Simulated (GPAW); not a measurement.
# Ta2O5 (Pmmm): the O K absorption edge, part 2 of 2

Aim: the dependence of the O K near-edge features of Ta2O5 (Pmmm) on volume.

GPAW 26.7.0; X-ray absorption from dipole matrix elements to empty bands, plane-wave PAW PBE.

So far. Step 8 (Spectrum with XCH, O atom 4): The scaled spectrum changes by 8 % r.m.s. The highest intensity below 16 eV goes from 3.1 eV (1.83) to 3.3 eV (1.86). Step 10 (Spectrum with XCH, O atom 4): Against the first run the r.m.s. difference is 8 %. The highest intensity below 16 eV goes from 3.1 eV (1.83) to 3.0 eV (1.81).

## (12) Spectrum with XCH, O atom 4

Changed against the first core-hole run: volume scale from 1 to 1.06.

File xas.py:

```python
import numpy as np
from ase import Atoms
from ase.parallel import parprint, paropen
from gpaw import GPAW, PW, FermiDirac, Mixer, MixerDif, setup_paths
from gpaw.test import gen
setup_paths.insert(0, '.')
gen('O', name='fch1s', xcname='PBE', corehole=(1, 0, 1), write_xml=True)
from gpaw.mpi import world
world.barrier()

atoms = Atoms('Ta4O10',
    cell=[[-3.74911635, 3.97343117, 0],
     [-3.74911635, -3.97343117, 0],
     [3.74911635, 0, 6.33893292]],
    scaled_positions=[[0, 0, 0],
     [0.5, 0.5, 0],
     [0, 0, 0.5],
     [0.5, 0.5, 0.5],
     [0.25, 0.75, 0],
     [0.75, 0.25, 0],
     [0.75, 0.75, 0],
     [0.25, 0.25, 0],
     [0.25, 0.75, 0.5],
     [0.75, 0.25, 0.5],
     [0.3405, 0.3405, 0.681],
     [0.8405, 0.8405, 0.681],
     [0.1595, 0.1595, 0.319],
     [0.6595, 0.6595, 0.319]],
    pbc=True)
atoms.calc = calc = GPAW(legacy_gpaw=True, mode=PW(500, force_complex_dtype=True), xc='PBE', setups={6: 'fch1s'},
    kpts={'size': (4, 4, 4), 'gamma': True}, occupations=FermiDirac(0.1),
    charge=-1, mixer=Mixer(0.1, 5, 50), maxiter=150,
    convergence={'density': 0.0001, 'eigenstates': 1e-6}, txt='scf.txt')
energy = atoms.get_potential_energy() + calc.get_reference_energy()
ef = calc.get_fermi_level()
out = dict(energy=energy, fermi=ef, forces=atoms.get_forces().tolist())
parprint(f'all-electron energy {energy:.4f} eV, Fermi level {ef:.4f} eV')
ev = np.array([[calc.get_eigenvalues(k, s) for k in range(len(calc.get_ibz_k_points()))] for s in range(calc.get_number_of_spins())])
out['homo'], out['lumo'], out['counts'] = ev[ev < ef].max(), ev[ev > ef].min(), sorted(set((ev < ef).sum((0, 2)).tolist()))
out['filled'] = (ev[:, 0] < ef).sum(1).tolist()

from ase.units import Ha
from gpaw.xas import dipole_matrix_elements
nb = int(calc.get_number_of_electrons() / 2) + 135
top, nb = nb, nb + 8 + nb // 12
nscf = calc.fixed_density(kpts={'size': (5, 5, 5), 'gamma': True}, nbands=nb,
    convergence={'bands': top, 'eigenstates': 5e-3}, maxiter=60, txt='nscf.txt')
cell = atoms.cell.array
ops = [cell.T @ U.T @ np.linalg.inv(cell.T) for U in nscf.wfs.kd.symmetry.op_scc]
E = np.arange(-6, 34, 0.1)
fwhm = np.interp(E, [4, 25], [0.9, 3.5])
Y, X, zero, highest = 0, 0, 1e9, 1e9
for spin in range(nscf.get_number_of_spins()):
    wfs = nscf.wfs
    mine = wfs.bd.get_slice()  # this rank's bands
    A = dipole_matrix_elements(wfs.setups[6])
    eps = np.zeros((wfs.kd.nibzkpts, nb))
    d = np.zeros((3, A.shape[1], wfs.kd.nibzkpts, nb), complex)
    for kpt in wfs.kpt_u:
        if kpt.s == spin and 6 in kpt.P_ani:
            eps[kpt.k, mine] = kpt.eps_n * Ha
            d[:, :, kpt.k, mine] = (kpt.weight * wfs.nspins / 2) ** 0.5 * np.inner(A, kpt.P_ani[6])
    world.sum(eps)
    world.sum(d)
    T = np.einsum('amkn,bmkn->abkn', d, d.conj()).real
    T = sum(np.einsum('ai,ijkn,bj->abkn', R, T, R) for R in ops) / len(ops)
    empty = eps > ef
    zero, highest = min(zero, eps[empty].min()), min(highest, eps[:, top - 1].min())
    lines = [(eps, T, empty)] if spin == 0 else lines + [(eps, T, empty)]
for eps, T, empty in lines:
    f = np.einsum('aakn->akn', T).reshape(3, -1)
    x = eps.ravel() - zero
    w = np.interp(x, E, fwhm) / 2.35482
    g = np.exp(-0.5 * ((E[:, None] - x) / w) ** 2) / (w * (2 * np.pi) ** 0.5)
    Y = Y + (f * empty.ravel()) @ g.T
    X = X + (f * ~empty.ravel()) @ g.T
out.update(E=E.round(2).tolist(), xas=Y.tolist(), xes=X.tolist(), zero=zero, valid=highest - zero, nk=len(eps), nb=nb)
for i in range(0, len(E), 10):
    parprint(f'{E[i]:7.2f}', *(f'{v:10.3e}' for v in Y[:, i]))
import json
with paropen('out.json', 'w') as f:
    json.dump(out, f)
```

The run is started by

```
> OMP_NUM_THREADS=1 mpirun -n 4 gpaw python xas.py
```

Wall time 2.2 min (4 MPI ranks of AMD EPYC 9R14 (Zen 4), shared host); peak memory 0.6 GiB; 8.9 min of CPU time.

```
E (eV)  first run  this run
  -2.0       0.00      0.00
  -1.0       0.00      0.00
   0.0       0.42      0.41
   1.0       0.72      0.78
   2.0       0.92      1.06
   3.0       1.79      1.77
   4.0       0.70      0.53
   5.0       0.20      0.16
   6.0       0.34      0.51
   7.0       1.00      1.38
   8.0       1.41      1.28
   9.0       1.08      1.13
  10.0       1.29      1.52
  11.0       1.43      1.35
  12.0       1.34      1.36
  13.0       1.51      1.54
  14.0       1.44      1.19
  15.0       1.04      0.85
  16.0       0.74      0.67
  17.0       0.67      0.70
  18.0       0.77      0.81
  19.0       0.83      0.80
  20.0       0.78      0.76
  21.0       0.77      0.78
  22.0       0.78      0.74
  23.0       0.69      0.59
  24.0       0.52      0.43
  25.0       0.39      0.36
  26.0       0.35      0.37
  27.0       0.37      0.39
  28.0       0.39      0.40
  29.0       0.39      0.43
  30.0       0.42      0.51
  31.0       0.50      0.63
  32.0       0.61      0.75
```

The scaled spectrum changes by 15 % r.m.s. A shift of -0.2 eV leaves 8 %. The highest intensity below 16 eV goes from 3.1 eV (1.83) to 2.9 eV (1.80).

The photon energy of the zero moves by -0.15 eV.

## (13) The volumes side by side

```csv
volume,nearest distance (Å),shift of the zero (eV),maximum 1 (eV above own zero),maximum 2 (eV above own zero),maximum 3 (eV above own zero)
0.94,1.801,+0.14,3.4,8.8,13.8
0.97,1.820,+0.07,3.3,8.4,13.6
1,1.839,+0.00,3.1,8.0,13.4
1.03,1.857,-0.07,3.0,7.6,13.1
1.06,1.875,-0.15,2.9,7.4,12.8
```

The curves, each shifted by its zero's change so that they share one photon-energy axis, counted from the zero at V × 1:

| E (eV) | V × 0.94 | V × 0.97 | V × 1 | V × 1.03 | V × 1.06 |
| --- | --- | --- | --- | --- | --- |
| -2.0 | 0.00 | 0.00 | 0.00 | 0.00 | 0.00 |
| -1.0 | 0.00 | 0.00 | 0.00 | 0.01 | 0.01 |
| 0.0 | 0.30 | 0.35 | 0.42 | 0.47 | 0.51 |
| 1.0 | 0.65 | 0.67 | 0.72 | 0.79 | 0.83 |
| 2.0 | 0.81 | 0.84 | 0.92 | 1.04 | 1.18 |
| 3.0 | 1.35 | 1.59 | 1.79 | 1.80 | 1.62 |
| 4.0 | 1.41 | 0.99 | 0.70 | 0.55 | 0.45 |
| 5.0 | 0.42 | 0.31 | 0.20 | 0.16 | 0.17 |
| 6.0 | 0.20 | 0.25 | 0.34 | 0.47 | 0.60 |
| 7.0 | 0.69 | 0.83 | 1.00 | 1.25 | 1.48 |
| 8.0 | 1.05 | 1.26 | 1.41 | 1.36 | 1.20 |
| 9.0 | 1.29 | 1.21 | 1.08 | 1.08 | 1.19 |
| 10.0 | 1.07 | 1.13 | 1.29 | 1.44 | 1.54 |
| 11.0 | 1.27 | 1.39 | 1.43 | 1.40 | 1.31 |
| 12.0 | 1.38 | 1.37 | 1.34 | 1.34 | 1.41 |
| 13.0 | 1.44 | 1.46 | 1.51 | 1.55 | 1.51 |
| 14.0 | 1.55 | 1.52 | 1.44 | 1.29 | 1.13 |
| 15.0 | 1.35 | 1.20 | 1.04 | 0.90 | 0.81 |
| 16.0 | 0.98 | 0.84 | 0.74 | 0.69 | 0.67 |
| 17.0 | 0.72 | 0.67 | 0.67 | 0.69 | 0.72 |
| 18.0 | 0.69 | 0.73 | 0.77 | 0.80 | 0.81 |
| 19.0 | 0.81 | 0.83 | 0.83 | 0.81 | 0.79 |
| 20.0 | 0.84 | 0.81 | 0.78 | 0.77 | 0.76 |
| 21.0 | 0.79 | 0.78 | 0.77 | 0.78 | 0.78 |
| 22.0 | 0.79 | 0.79 | 0.78 | 0.76 | 0.72 |
| 23.0 | 0.78 | 0.74 | 0.69 | 0.62 | 0.56 |
| 24.0 | 0.66 | 0.59 | 0.52 | 0.46 | 0.42 |
| 25.0 | 0.49 | 0.43 | 0.39 | 0.36 | 0.36 |
| 26.0 | 0.38 | 0.35 | 0.35 | 0.36 | 0.37 |
| 27.0 | 0.34 | 0.35 | 0.37 | 0.38 | 0.39 |
| 28.0 | 0.36 | 0.38 | 0.39 | 0.39 | 0.40 |
| 29.0 | 0.39 | 0.39 | 0.39 | 0.41 | 0.43 |
| 30.0 | 0.39 | 0.40 | 0.42 | 0.46 | 0.52 |
| 31.0 | 0.40 | 0.44 | 0.50 | 0.57 | 0.65 |
| 32.0 | 0.46 | 0.53 | 0.61 | 0.69 | 0.77 |

## (14) Outcome

- absorber and edge: O K, atom 4 of the ground-state input (counted from 1)
- surroundings: 2 Ta at 1.84 Å (linear, site symmetry mmm)
- highest intensity below 16 eV: 3.1 eV above the zero, height 1.83
- photon energy of the zero, with the added terms: 529.1 eV (raw 538.0 eV; uncertain by a few eV)

What this shows: From V × 0.94 to V × 1.06 the nearest distance grows by 0.074 Å and the zero moves by -0.29 eV. Above their own zero, the maxima move from 3.4 to 2.9 eV, from 8.8 to 7.4 eV and from 13.8 to 12.8 eV. The O K edge of atom 4, with 2 Ta at 1.84 Å (linear, site symmetry mmm), has its highest intensity of the first 16 eV at 3.1 eV above the zero, near 532 eV in photon energy (uncertain by a few eV), 1.8 times the mean level of the first 20 eV (Gaussian full width 0.9 eV up to 4 eV, rising linearly to 3.5 eV at 25 eV). At the O K edge of atom 4 polarisation matters most near 13.1 eV, where the curves differ by 3.1 on this scale. The unit cell's mesh shows no gap over 0.35 eV. That is right for a metallic compound; for a small-gap or correlated insulator it would be the fault of the functional or of the assumed magnetic order, and the hole would be screened too well. The crystal has 4 inequivalent O sites and not all are shown here, while a measurement adds them all. The holes are only 5.4 Å apart, so the shape is probably not converged with cell size; no larger cell was run here. The mesh is coarse (0.26 Å⁻¹ between points), so small maxima may be mesh ripples. The structure is a published determination, not relaxed.

[Logs are printed without paths, hosts, clocks, repeated set-up lines and the standing remarks that a program may print on its own settings, such as how far it seeks lower states.]

[Hosts, paths, dates, database ids (printed as entryN), source tags and the programs' standing remarks are cut or masked in the printed files.]

[Lists of maxima count a maximum above −3 eV only where it reaches 4 % of the highest in the window and stands out from its surroundings by 2 % of it (1.5 % where it reaches 55 %); shoulders and weaker maxima are passed over, and of the rest the first, up to two pre-edge ones and the few strongest are named.]
